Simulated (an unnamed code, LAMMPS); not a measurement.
# Settings and their price: amorphous Si (101 atoms)

Density of this cell: 2.34 g/cm³. The cell holds 101 atoms: 101 Si. Cell: a = 12.624 Å, b = 12.624 Å, c = 12.624 Å, α = 90.0°, β = 90.0°, γ = 90.0°. 101 atoms (101 Si) placed at random at 2.34 g/cm³, melted at 2500 K for 10 ps at fixed volume with the modified Tersoff potential (Kumagai, Izumi, Hara and Sakai, Comput. Mater. Sci. 39, 457 (2007)). Quenched from 2500 K to 300 K at 20 K/ps and fixed volume, held 5 ps.

Geometry: as built.

Reference run: Kohn-Sham DFT, PBE, PAW (set soft_2), plane waves (unnamed code), cutoff 420 eV, Γ point, gaussian smearing of 0.05 eV.

| Item | Value |
| --- | --- |
| r.m.s. force component | 0.4798 eV/Å |
| pressure | -0.2521 GPa |
| gap (highest filled to lowest empty level) | 0.0233 eV |
| SCF cycles | 10 |
| time | 31 s on 4 threads of Arm Neoverse V1, shared host |

Variants, in no order:
A. functional LDA
B. functional r2SCAN (500 eV)
C. scf.occupations.method = "fermi_dirac" and scf.occupations.width = 0.005

In doubt: the hybrid run may have settled on a false gap or state (in some of the runs), so the values of those runs are not to be relied on; a hybrid run on one k-point (in some of the runs), which bears on gaps, levels and energies.

**Question.** Rank the variants by how far their forces lie from the reference's, least first.

C, A, B.

```csv
variant,"Δ force, r.m.s. (meV/Å)",share of r.m.s. force (%)
C. scf.occupations.method = "fermi_dirac" and scf.occupations.width = 0.005,13.6,2.82
A. functional LDA,34.0,7.09
B. functional r2SCAN (500 eV),69.6,14.5
```

[Logs are printed without paths, hosts, clocks, repeated set-up lines and the standing remarks that a program may print on its own settings, such as how far it seeks lower states.]

[Hosts, paths, dates, database ids (printed as entryN), source tags and the programs' standing remarks are cut or masked in the printed files.]
